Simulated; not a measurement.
# Calculated records

## Anharmonic phonons and stability of CsPbCl3 (Pm-3m)

It takes space group Pm-3m (No. 221, cubic). The conventional cell has a = 5.520 Å, b = 5.520 Å, c = 5.520 Å, α = 90.00°, β = 90.00°, γ = 90.00°. Cs has 12 Cl at 3.90 Å nearest. Pb has 6 Cl at 2.76 Å nearest. Nearest to Cl lie 2 Pb at 2.76 Å and 4 Cs at 3.90 Å. Farther neighbours and most contacts between anions are not listed.

```
method              : DFT LDA, scalar-relativistic, plane waves, PAW; PAW set soft_1
program             : unnamed code
settings of one run : cutoff 420 eV, 4×4×4 k-mesh, fixed occupations, search for lower states off, temperatures (100, 300) K, max frames 160, frequency error target 1.5 cm⁻¹ or %, atoms in the supercell 40, 2×2×2 supercell, PAW set soft 1
cost                : 4 runs, 2.9 min in all on 1 × NVIDIA GB200 with 18 threads of Arm Neoverse V2, shared host (the runs of this entry)
notes               : The program’s warnings: phonon interpolation lacks dipole term and vibrations at or below zero. The pressure column includes 0.13 GPa of the lattice at rest on the supercell’s coarser k-mesh; in the Gaussian the ions’ motion adds +0.15 GPa at 300 K, from the supercell’s own modes alone. The cell is held fixed, the 40-atom supercell samples only its own wavevectors, and LO–TO splitting and linewidths are not included; the verdicts are statistical. The program marks its path-integral figures as doubtful at some temperatures.
100 K               : unstable; softest mode -29.5 cm⁻¹ (harmonic -58.8); pressure -0.0208 GPa
300 K               : unstable; softest mode -27.5 cm⁻¹ (harmonic -58.8); pressure 0.280 GPa
```

At fixed cell CsPbCl3 is judged unstable at 100 K and unstable at 300 K. The harmonic crystal is unstable (lowest mode 59i cm⁻¹). No temperature that gave a result was judged stable.

[Logs are printed without paths, hosts, clocks, repeated set-up lines and the standing remarks that a program may print on its own settings, such as how far it seeks lower states.]

[Hosts, paths, dates, database ids (printed as entryN), source tags and the programs' standing remarks are cut or masked in the printed files.]

[A step with changed settings may run another functional than the one named; its input shows which.]
